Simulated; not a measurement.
## V_C (+2) in a 40-atom cell of Rb2PtC2 (P-3m1)

One charge state (+2) of a vacancy in Rb2PtC2 (P-3m1), run in a cell of 40 host atoms with 1 C taken out.

Program: an electronic-structure code. Level of theory: plane-wave PAW DFT, LDA; relaxation and single points of a defect supercell at fixed charge in a uniform background. Results are calculated unless marked as measured.

## Step 1: Starting point

The cell holds 39 atoms: 16 Rb, 8 Pt and 15 C. Cell: a = 10.428 Å, b = 10.428 Å, c = 10.328 Å, α = 90.0°, β = 90.0°, γ = 120.0°. It derives from Rb2PtC2 (space group P-3m1). Nearest the centre at fractional (0.500, 0.500, 0.689): C39 at 1.27 Å, Pt38 at 1.95 Å, Rb26 at 3.05 Å, Rb36 at 3.05 Å, Rb6 at 3.05 Å, Pt33 at 3.21 Å, Rb17 at 3.50 Å, Rb37 at 3.50 Å. The cell carries charge +2.

Structure file:

```xyz
39
Lattice="10.4279 0.0000 0.0000 -5.2139 9.0308 0.0000 0.0000 0.0000 10.3276" Properties=species:S:1:pos:R:3 pbc="T T T"
Rb    0.0000    3.0103    1.4300
Rb    2.6070    1.5051    3.7338
Pt    0.0000    0.0000    0.0000
C     0.0000    0.0000    3.2145
C     0.0000    0.0000    1.9493
Rb    0.0000    3.0103    6.5938
Rb    2.6070    1.5051    8.8976
Pt    0.0000    0.0000    5.1638
C     0.0000    0.0000    8.3783
C     0.0000    0.0000    7.1131
Rb   -2.6070    7.5257    1.4300
Rb    0.0000    6.0205    3.7338
Pt   -2.6070    4.5154    0.0000
C    -2.6070    4.5154    3.2145
C    -2.6070    4.5154    1.9493
Rb   -2.6070    7.5257    6.5938
Rb    0.0000    6.0205    8.8976
Pt   -2.6070    4.5154    5.1638
C    -2.6070    4.5154    8.3783
C    -2.6070    4.5154    7.1131
Rb    5.2139    3.0103    1.4300
Rb    7.8209    1.5051    3.7338
Pt    5.2139    0.0000    0.0000
C     5.2139    0.0000    3.2145
C     5.2139    0.0000    1.9493
Rb    5.2139    3.0103    6.5938
Rb    7.8209    1.5051    8.8976
Pt    5.2139    0.0000    5.1638
C     5.2139    0.0000    8.3783
C     5.2139    0.0000    7.1131
Rb    2.6070    7.5257    1.4300
Rb    5.2139    6.0205    3.7338
Pt    2.6070    4.5154    0.0000
C     2.6070    4.5154    3.2145
C     2.6070    4.5154    1.9493
Rb    2.6070    7.5257    6.5938
Rb    5.2139    6.0205    8.8976
Pt    2.6070    4.5154    5.1638
C     2.6070    4.5154    8.3783
```

Known beforehand: the electronic dielectric constant, (3.67, 3.67, 15.05), and the static one, (5.92, 5.92, 24.64), computed on the host (DFPT, LDA).

The cell's shortest repeat is 10.3 Å.

## Step 2: Relaxation, LDA

Random displacements of about 0.05 Å break the site symmetry at the start, so that the relaxation can reach a distorted minimum if there is one. Forces are taken at one point at (¼, ¼, ¼). The cell holds 2 electrons fewer than the neutral one, with a uniform background that keeps it neutral on the whole.

Contents of qp2.relax/input.yaml:

```yaml
crystal:
  lattice:
    - [5.2139449, 3.0e-08, 0.0]
    - [-2.60697247, 4.51540872, 0.0]
    - [0.0, 0.0, 5.16378908]
  atoms:
    - { symbol: Rb, position: [0.33333333, 0.66666667, 0.27692564] }
    - { symbol: Rb, position: [0.66666667, 0.33333333, 0.72307436] }
    - { symbol: Pt, position: [0.0, 0.0, 0.0] }
    - { symbol: C, position: [0.0, 0.0, 0.62250056] }
    - { symbol: C, position: [0.0, 0.0, 0.37749944] }
  supercell: [2, 2, 2]
  defects: [{ vacancy: 39 }]
total_charge: 2
basis:
  ecutwfc: 420
  xc_grid: 2
hamiltonian:
  xc: lda
kpoints:
  mp_grid: { grid: [1, 1, 1], shift: [0.25, 0.25, 0.25] }
scf:
  occupations: { method: fixed }
  max_iter: 100
output:
  forces: true
  charged_corrections: { epsilon: [3.67, 3.67, 15.05], static_epsilon: [5.92, 5.92, 24.64] }
relax:
  f_tol: 0.02
  max_steps: 80
  random_displacement: { amplitude: 0.05, seed: 9881 }
checkpoint:
  write: "../qp2.relax.run"
  compress: false
  write_wavefunctions: true
  write_every: 100000
```

Launch:

```bash
$ dft run input.yaml --threads 4 --pin off --max-ram 6594MiB --backend cpu --events-out ev --progress --plain --runs-dir out
```

Numbers of over 12 decimals in the logs are rounded to 6 here.

The program printed:

```text
[... repeated set-up lines and file paths are left out, and long positions are rounded to six places ...]
Engine: dft, aarch64-unknown-linux-gnu
Pseudopotentials: kind: paw
Pseudopotential: Rb, paw, valence charge 9, recommended cutoff 420 eV (normal), Rb.paw
Pseudopotential: Pt, paw, valence charge 18, recommended cutoff 420 eV (normal), Pt.paw
Pseudopotential: C, paw, valence charge 4, recommended cutoff 420 eV (normal), C.paw
Functional definition: SPW92
  exchange = slater_x
  correlation = pw_c
Crystal: 39 atoms, lattice volume = 972.573 Å³
Basis set: ecut = 420 eV, 19037 PW (Γ), exchange–correlation on 144×144×144 points (8 copies of the dense FFT grid, shifted against one another)
Bands: 212, of which v1, the nominal top of the filled ones, is band 173 counted from 1 (172 counted from 0)
Symmetry: 1 space group operations
k-points: 1
Non-local potential: Rb, projectors of the file, l = 0: 3, l = 1: 2, l = 2: 2
Non-local potential: Pt, projectors of the file, l = 0: 3, l = 1: 2, l = 2: 2, l = 3: 1
Non-local potential: C, projectors of the file, l = 0: 2, l = 1: 2, l = 2: 1
PAW form: soft (Blöchl's): semilocal exchange-correlation on the pseudo side does not see the compensation charge
PAW frozen core: Rb, regenerated for the run's functional, and the local potential with it (the file was generated under x = pbe(κ = 0.804, μ = 0.219515), c = pbe(β = 0.066725))
PAW frozen core: Pt, regenerated for the run's functional, and the local potential with it (the file was generated under x = pbe(κ = 0.804, μ = 0.219515), c = pbe(β = 0.066725))
PAW frozen core: C, regenerated for the run's functional, and the local potential with it (the file was generated under x = pbe(κ = 0.804, μ = 0.219515), c = pbe(β = 0.066725))
PAW one-centre angular grid: Rb, 110 points (default); XC on 64 Gauss nodes
PAW one-centre angular grid: Pt, 590 points (default); XC on 64 Gauss nodes
PAW one-centre angular grid: C, 110 points (default); XC on 64 Gauss nodes
Initial density: superposition of atomic densities (neutral atoms scaled as one to the charged cell's electrons: chi_scale 0, normalization atom), corrected by the library's trained network
Initial wavefunctions: pseudopotential atomic-orbital guess
Functional: x = slater, c = lda
SCF iter   1: F=—  HF=-152347.215731 eV  |F-HF|=—  |Δ(HF+E_count)|=         —  Δρ=2.21e-2  dr2=1.19e1  ethr=1.77e-3  ⟨swp⟩=5.0  Hψ=682  notcnv=0  defer=37
preconditioner: auto → Resta (q_TF=auto, 2.297 Å⁻¹)  ε∞=4.3  [insulator: Δε(μ)=1.315 eV  Ē_g=10.319 eV  n_scr=210 (ndim 8)  ℏωp=18.8 eV  f_vac=0.101  ε∞_Penn≈4.3]
SCF iter   2: F=—  HF=-152346.572726 eV  |F-HF|=—  |Δ(HF+E_count)|=   6.43e-1  Δρ=3.86e-2  dr2=4.62e1  ethr=1.77e-3  ⟨swp⟩=2.0  Hψ=352  notcnv=0  defer=37  recentre
SCF iter   3: F=—  HF=-152346.094817 eV  |F-HF|=—  |Δ(HF+E_count)|=   4.78e-1  Δρ=1.35e-2  dr2=6.03e0  ethr=1.77e-3  ⟨swp⟩=3.0  Hψ=305  notcnv=0  defer=37
SCF iter   4: F=—  HF=-152345.482093 eV  |F-HF|=—  |Δ(HF+E_count)|=   6.13e-1  Δρ=9.10e-3  dr2=3.35e0  ethr=1.74e-3  ⟨swp⟩=2.0  Hψ=233  notcnv=0  defer=35
SCF iter   5: F=—  HF=-152345.343003 eV  |F-HF|=—  |Δ(HF+E_count)|=   1.39e-1  Δρ=3.17e-2  dr2=4.06e1  ethr=9.67e-4  ⟨swp⟩=2.0  Hψ=241  notcnv=0  defer=37  recentre
SCF iter   6: F=—  HF=-152345.001542 eV  |F-HF|=—  |Δ(HF+E_count)|=   3.41e-1  Δρ=5.01e-3  dr2=7.41e-1  ethr=9.67e-4  ⟨swp⟩=1.0  Hψ=231  notcnv=0  defer=37
SCF iter   7: F=—  HF=-152345.017257 eV  |F-HF|=—  |Δ(HF+E_count)|=   1.57e-2  Δρ=5.55e-3  dr2=1.25e0  ethr=2.14e-4  ⟨swp⟩=2.0  Hψ=217  notcnv=0  defer=37
SCF iter   8: F=—  HF=-152344.957396 eV  |F-HF|=—  |Δ(HF+E_count)|=   5.99e-2  Δρ=4.01e-3  dr2=5.85e-1  ethr=2.14e-4  ⟨swp⟩=1.0  Hψ=180  notcnv=0  defer=35
SCF iter   9: F=—  HF=-152344.997601 eV  |F-HF|=—  |Δ(HF+E_count)|=   4.02e-2  Δρ=9.20e-3  dr2=3.32e0  ethr=1.69e-4  ⟨swp⟩=1.0  Hψ=231  notcnv=0  defer=36  recentre
SCF iter  10: F=—  HF=-152345.013828 eV  |F-HF|=—  |Δ(HF+E_count)|=   1.62e-2  Δρ=6.03e-3  dr2=1.57e0  ethr=1.69e-4  ⟨swp⟩=2.0  Hψ=182  notcnv=0  defer=37
SCF iter  11: F=—  HF=-152344.957703 eV  |F-HF|=—  |Δ(HF+E_count)|=   5.61e-2  Δρ=4.58e-3  dr2=9.01e-1  ethr=1.69e-4  ⟨swp⟩=1.0  Hψ=231  notcnv=0  defer=35
SCF iter  12: F=—  HF=-152344.956485 eV  |F-HF|=—  |Δ(HF+E_count)|=   1.22e-3  Δρ=1.31e-2  dr2=6.79e0  ethr=1.69e-4  ⟨swp⟩=1.0  Hψ=180  notcnv=0  defer=32  recentre
SCF iter  13: F=—  HF=-152344.930427 eV  |F-HF|=—  |Δ(HF+E_count)|=   2.61e-2  Δρ=1.60e-3  dr2=7.70e-2  ethr=1.69e-4  ⟨swp⟩=1.0  Hψ=180  notcnv=0  defer=33
SCF iter  14: F=—  HF=-152344.933600 eV  |F-HF|=—  |Δ(HF+E_count)|=   3.17e-3  Δρ=4.72e-3  dr2=9.08e-1  ethr=2.22e-5  ⟨swp⟩=1.0  Hψ=180  notcnv=0  defer=37  recentre
SCF iter  15: F=—  HF=-152344.927328 eV  |F-HF|=—  |Δ(HF+E_count)|=   6.27e-3  Δρ=1.34e-3  dr2=7.24e-2  ethr=2.22e-5  ⟨swp⟩=1.0  Hψ=231  notcnv=0  defer=33
SCF iter  16: F=—  HF=-152344.926405 eV  |F-HF|=—  |Δ(HF+E_count)|=   9.24e-4  Δρ=7.98e-4  dr2=2.59e-2  ethr=2.09e-5  ⟨swp⟩=1.0  Hψ=180  notcnv=0  defer=32
SCF iter  17: F=—  HF=-152344.926172 eV  |F-HF|=—  |Δ(HF+E_count)|=   2.33e-4  Δρ=4.55e-4  dr2=8.27e-3  ethr=7.48e-6  ⟨swp⟩=1.0  Hψ=180  notcnv=0  defer=32
SCF iter  18: F=—  HF=-152344.927375 eV  |F-HF|=—  |Δ(HF+E_count)|=   1.20e-3  Δρ=1.75e-4  dr2=1.15e-3  ethr=2.39e-6  ⟨swp⟩=1.0  Hψ=180  notcnv=0  defer=32
SCF iter  19: F=—  HF=-152344.927354 eV  |F-HF|=—  |Δ(HF+E_count)|=   2.14e-5  Δρ=1.14e-4  dr2=4.66e-4  ethr=3.33e-7  ⟨swp⟩=1.0  Hψ=180  notcnv=0  defer=32
SCF iter  20: F=—  HF=-152344.927344 eV  |F-HF|=—  |Δ(HF+E_count)|=   9.65e-6  Δρ=1.14e-4  dr2=5.05e-4  ethr=1.35e-7  ⟨swp⟩=2.0  Hψ=182  notcnv=0  defer=32
SCF iter  21: F=—  HF=-152344.927337 eV  |F-HF|=—  |Δ(HF+E_count)|=   7.08e-6  Δρ=5.26e-5  dr2=1.01e-4  ethr=1.35e-7  ⟨swp⟩=1.0  Hψ=180  notcnv=0  defer=32
SCF iter  22: F=-152344.927332 eV  HF=-152344.927335 eV  |F-HF|=2.90e-6  |Δ(HF+E_count)|=   2.06e-6  Δρ=1.33e-5  dr2=3.60e-6  ethr=2.89e-9  ⟨swp⟩=3.0  Hψ=564  notcnv=0
SCF 1 converged in 22 iterations: F = -152344.927332 eV  dr2 = 3.60e-6
  greatest PAW one-centre occupation: 1.000 electrons in one spin orbital (limit 2), on the Pt atom at site 32 (counted from 0), in its partial waves of l = 0
relax step   1: F+E_penalty+E_count = -152344.92733186 eV  Δ(F+E_penalty+E_count) = +0.000e0 eV  max|allowed force component| = 9.804e0 eV/Å  Δτ_max = 0.0000 Å  (22 SCF iters, dr2 threshold 1.00e-5 eV, accepted)
[... the SCF cycles and remarks between the steps are left out from here to the last step ...]
[...]
SCF iter   7: F=—  HF=-152346.224489 eV  |F-HF|=—  |Δ(HF+E_count)|=   7.64e-7  Δρ=1.06e-5  dr2=2.50e-6  ethr=2.01e-9  ⟨swp⟩=2.0  Hψ=244  notcnv=0  defer=32
SCF iter   8: F=—  HF=-152346.224489 eV  |F-HF|=—  |Δ(HF+E_count)|=   1.73e-7  Δρ=5.45e-6  dr2=8.03e-7  ethr=7.22e-10  ⟨swp⟩=2.0  Hψ=245  notcnv=0  defer=32
SCF iter   9: F=—  HF=-152346.224489 eV  |F-HF|=—  |Δ(HF+E_count)|=   4.01e-8  Δρ=2.41e-6  dr2=1.22e-7  ethr=2.32e-10  ⟨swp⟩=2.0  Hψ=196  notcnv=0  defer=32
SCF iter  10: F=-152346.224489 eV  HF=-152346.224489 eV  |F-HF|=1.55e-8  |Δ(HF+E_count)|=   1.34e-9  Δρ=1.26e-6  dr2=2.85e-8  ethr=2.89e-11  ⟨swp⟩=4.0  Hψ=663  notcnv=0
SCF 7 converged in 10 iterations: F = -152346.224489 eV  dr2 = 2.85e-8
relax step   7: F+E_penalty+E_count = -152346.22448862 eV  Δ(F+E_penalty+E_count) = -2.289e-4 eV  max|allowed force component| = 1.056e-2 eV/Å  Δτ_max = 0.0075 Å  (10 SCF iters, accepted)
NSCF: frozen V_eff on 1 k-points
the band table was solved once a step of the walk had ended and its energy, with any forces and stress, was formed, with the checks that follow a solve (980 applications of the Hamiltonian). They found nothing against the state; [...]
SCF converged after 10 iterations
Free energy (F): -152346.224489 eV
Harris-Foulkes:  -152346.224489 eV  (|F-HF|=1.55e-8)
Internal energy: -152346.224489 eV  (E = F + TS)
E sigma→0 (E₀):  -152346.224489 eV
Fermi energy:    6.043475 eV
--- Per-component energies (eV) ---
  E_band       = -4358.842880
  E_kinetic    = 9501.578635
  E_local      = -35866.001170  (includes V_loc(G=0)·N_el)
  E_nonlocal   = 4920.335356
  E_hartree    = 12830.752491
  E_xc         = -4838.535211
  E_vxc        = -5460.536426  (∫ρ·V_xc dr)
  E_paw        = -115173.314544  (= ΣΔE_a)
  E_vpaw       = -3115.728354  (= ΣTr[D̂ρ^β])
  E_aug_tail   = 0.001612  (compensation charges beyond the density's cutoff)
  E_ewald      = -23730.035250
  E_core_change = 8.993591  (= ΣΔE_core)
  E_smearing   = -0.000000  (= −TS)
  E_closure    = -0.000000  (closes the sum)
  E_deformation_potential = 26.798625  (in the stress; not in F)
  Σ components = -152346.224489   (vs F -152346.224489, Δ=0.00e0)
--- Forces (eV/Å), atoms counted from 1 ---
  atom   1  Rb     0.00162839     0.00179257     0.00297256
  atom   2  Rb    -0.00139757    -0.00022504    -0.00059551
  atom   3  Pt    -0.00167331    -0.00591296     0.00009718
  atom   4  C     -0.00400926    -0.00433021    -0.00278578
  atom   5  C      0.00378728     0.00518715     0.00984558
  atom   6  Rb    -0.00056765    -0.00121391    -0.00054203
  atom   7  Rb    -0.00267593    -0.00057521    -0.00176488
  atom   8  Pt     0.00030034     0.00229222    -0.00086218
  atom   9  C      0.00355126     0.00578092    -0.00618953
  atom  10  C     -0.00299104    -0.00331227    -0.00592198
  atom  11  Rb    -0.00029356     0.00048955    -0.00174889
  atom  12  Rb     0.00203454    -0.00104079     0.00170647
  atom  13  Pt    -0.00105103     0.00021881     0.00285829
  atom  14  C      0.00410921    -0.00194983     0.00293958
  atom  15  C     -0.00477361     0.00047755     0.00556906
  atom  16  Rb     0.00083171    -0.00013330     0.00180455
  atom  17  Rb     0.00289743     0.00009327    -0.00237136
  atom  18  Pt    -0.00180023    -0.00053501    -0.00017642
  atom  19  C     -0.00512925     0.00314648    -0.01055767
  atom  20  C      0.00460636    -0.00176801     0.00122640
  atom  21  Rb     0.00088479     0.00040809     0.00131103
  atom  22  Rb     0.00083355    -0.00120388     0.00252038
  atom  23  Pt    -0.00145347     0.00150738     0.00224724
  atom  24  C     -0.00126929     0.00107291     0.00233579
  atom  25  C     -0.00070815    -0.00100393     0.00750872
  atom  26  Rb     0.00056150    -0.00003287    -0.00181818
  atom  27  Rb     0.00179433    -0.00134481    -0.00108101
  atom  28  Pt     0.00240735     0.00154103    -0.00212465
  atom  29  C      0.00210048    -0.00566409    -0.00990851
  atom  30  C     -0.00341690     0.00498337    -0.00063665
  atom  31  Rb     0.00247858    -0.00006693     0.00314376
  atom  32  Rb     0.00080623     0.00195213     0.00014745
  atom  33  Pt     0.00012724     0.00058770     0.00673335
  atom  34  C     -0.00274620    -0.00200592    -0.00046208
  atom  35  C      0.00169418     0.00005726     0.00363071
  atom  36  Rb    -0.00073506    -0.00068728     0.00086694
  atom  37  Rb    -0.00198473     0.00087349    -0.00064021
  atom  38  Pt    -0.00011334     0.00198513    -0.00135840
  atom  39  C      0.00135561    -0.00143959    -0.00796258
  max |Σ_I F_I| component: 4.35e-5 eV/Å
--- Charged-cell corrections in eV (Makov–Payne, q = +2.000 e, ε = [5.920, 5.920, 24.640]) ---
  F (periodic)     = -152346.224489  (uncorrected; the corrections below are reported, never added to it)
  E_corr1          = +0.740741  (monopole, q²α_M/2ε̄L, of the cell on which ε is isotropic)
  F Makov-Payne    = -152345.483747  (F + E_corr1; no measured alignment; for a localised charge, not one spread in a band: unchecked)
  no potential alignment in this run, which stands beside a crystal: run the host's input off dft write-host-input, and read the two finished runs by dft place-levels (neither reads a slab, a wire or a sheet, whose cell leaves a vacuum)
--- Band table (eV) ---
  k-point 0: bands = ["-93.0358", "-91.8484", "-90.9814", "-90.9630", [... 204 left out ...] "11.6670", "11.7071", "11.7486", "11.7967"]
--- Relaxed structure (7 steps of the walk, 7 accepted, 0 SCFs on fresh bases) ---
  F+E_penalty+E_count = -152346.22448862 eV   max|allowed force component| = 1.056e-2 eV/Å
  atoms:
    - { symbol: Rb, position: [0.153942, 0.325352, 0.140842] }
    - { symbol: Rb, position: [0.328500, 0.157253, 0.356045] }
    - { symbol: Pt, position: [0.000686, -0.000336, -0.000580] }
    - { symbol: C, position: [-0.000980, 1.0595578717435973e-6, 0.310926] }
    - { symbol: C, position: [3.463149330558586e-5, -0.001152, 0.187979] }
    - { symbol: Rb, position: [0.164229, 0.330203, 0.638742] }
    - { symbol: Rb, position: [0.328591, 0.155205, 0.859918] }
    - { symbol: Pt, position: [-0.001278, -0.000510, 0.499602] }
    - { symbol: C, position: [0.000525, 3.7436121662456793e-6, 0.810991] }
    - { symbol: C, position: [-6.738936551482522e-5, -0.000622, 0.687989] }
    - { symbol: Rb, position: [0.166787, 0.833635, 0.135768] }
    - { symbol: Rb, position: [0.329117, 0.671331, 0.354972] }
    - { symbol: Pt, position: [-0.000499, 0.500371, -0.000219] }
    - { symbol: C, position: [0.000215, 0.499273, 0.311534] }
    - { symbol: C, position: [0.000692, 0.501064, 0.188528] }
    - { symbol: Rb, position: [0.166711, 0.833777, 0.631980] }
    - { symbol: Rb, position: [0.326699, 0.671472, 0.859178] }
    - { symbol: Pt, position: [0.001200, 0.499232, 0.500305] }
    - { symbol: C, position: [-0.000689, 0.498673, 0.811605] }
    - { symbol: C, position: [0.000487, 0.499216, 0.688384] }
    - { symbol: Rb, position: [0.673499, 0.327775, 0.141466] }
    - { symbol: Rb, position: [0.833225, 0.166245, 0.367333] }
    - { symbol: Pt, position: [0.499534, -0.001282, -0.000330] }
    - { symbol: C, position: [0.500842, 0.000671, 0.311365] }
    - { symbol: C, position: [0.498960, -0.000893, 0.188416] }
    - { symbol: Rb, position: [0.668754, 0.333081, 0.638869] }
    - { symbol: Rb, position: [0.833481, 0.165635, 0.860852] }
    - { symbol: Pt, position: [0.500807, 0.001562, 0.500173] }
    - { symbol: C, position: [0.500889, -3.994961155563423e-5, 0.811456] }
    - { symbol: C, position: [0.500423, 0.000519, 0.688287] }
    - { symbol: Rb, position: [0.672405, 0.845108, 0.140962] }
    - { symbol: Rb, position: [0.842778, 0.671599, 0.356387] }
    - { symbol: Pt, position: [0.500442, 0.500348, -0.002388] }
    - { symbol: C, position: [0.499836, 0.499574, 0.319584] }
    - { symbol: C, position: [0.499832, 0.499672, 0.195603] }
    - { symbol: Rb, position: [0.667687, 0.836137, 0.638478] }
    - { symbol: Rb, position: [0.845217, 0.673774, 0.859782] }
    - { symbol: Pt, position: [0.500216, 0.499670, 0.499239] }
    - { symbol: C, position: [0.500379, 0.500679, 0.823240] }
```

Wall time 74 s (4 threads of Arm Neoverse V2, shared host); peak memory 1.4 GiB.

The steps of the relaxation:

```tsv
step	energy less that of the first step (eV)	largest force component (eV/Å)
1	0.0000	9.8040
2	-1.1364	2.4065
3	-1.2635	1.0822
4	-1.2699	0.2961
5	-1.2959	0.0667
6	-1.2969	0.0229
7	-1.2972	0.0106
```

The atoms that moved most (Å, from the sites as typed, ahead of the random displacement, the mean shift of all atoms taken out):

```tsv
atom	dx	dy	dz	length
C39	-0.002	0.008	0.123	0.124
Rb1	-0.093	-0.071	0.024	0.119
Rb21	0.098	-0.049	0.030	0.114
Rb31	-0.004	0.108	0.025	0.111
Rb17	-0.096	0.045	-0.025	0.109
Rb37	0.085	0.066	-0.019	0.109
Rb12	-0.070	0.044	-0.068	0.107
Rb7	0.008	-0.102	-0.017	0.104
```

Final coordinates:

```xyz
39
Lattice="10.4279 0.0000 0.0000 -5.2139 9.0308 0.0000 0.0000 0.0000 10.3276" Properties=species:S:1:pos:R:3 pbc="T T T"
Rb   -0.0911    2.9382    1.4546
Rb    2.6057    1.4201    3.6771
Pt    0.0089   -0.0030   -0.0060
C    -0.0102    0.0000    3.2111
C     0.0064   -0.0104    1.9414
Rb   -0.0091    2.9820    6.5967
Rb    2.6173    1.4016    8.8809
Pt   -0.0107   -0.0046    5.1597
C     0.0055    0.0000    8.3756
C     0.0025   -0.0056    7.1053
Rb   -2.6073    7.5284    1.4022
Rb   -0.0683    6.0627    3.6660
Pt   -2.6141    4.5188   -0.0023
C    -2.6009    4.5088    3.2174
C    -2.6053    4.5250    1.9470
Rb   -2.6088    7.5297    6.5268
Rb   -0.0942    6.0639    8.8732
Pt   -2.5905    4.5085    5.1669
C    -2.6072    4.5034    8.3819
C    -2.5978    4.5083    7.1093
Rb    5.3142    2.9601    1.4610
Rb    7.8220    1.5013    3.7937
Pt    5.2158   -0.0116   -0.0034
C     5.2192    0.0061    3.2156
C     5.2078   -0.0081    1.9459
Rb    5.2370    3.0080    6.5980
Rb    7.8278    1.4958    8.8905
Pt    5.2142    0.0141    5.1656
C     5.2234   -0.0004    8.3804
C     5.2156    0.0047    7.1083
Rb    2.6054    7.6320    1.4558
Rb    5.2867    6.0651    3.6806
Pt    2.6098    4.5185   -0.0247
C     2.6075    4.5116    3.3005
C     2.6069    4.5124    2.0201
Rb    2.6030    7.5510    6.5939
Rb    5.3008    6.0847    8.8795
Pt    2.6109    4.5124    5.1559
C     2.6074    4.5215    8.5021
```

The largest force component ends at 0.0106 eV/Å, within the tolerance of 0.02 eV/Å. The energy fell by 1.30 eV, counted from the randomly displaced start.

The atoms nearest to the centre after the run:

```tsv
atom	distance (Å)
C39	1.389
Pt38	1.957
Rb26	3.075
Rb6	3.076
Rb36	3.080
Pt33	3.190
Rb17	3.577
Rb7	3.581
Rb37	3.583
```

[end of part 1 of 2]

[Logs are printed without paths, hosts, clocks, repeated set-up lines and the standing remarks that a program may print on its own settings, such as how far it seeks lower states.]

[Hosts, paths, dates, database ids (printed as entryN), source tags and the programs' standing remarks are cut or masked in the printed files.]

[A defect's name tells the site on which it was built; relaxed atoms can leave that site.]

[For some hosts the program warned that the k-mesh of the response run may be too coarse for force constants and the static dielectric constant; such warnings are not shown here.]
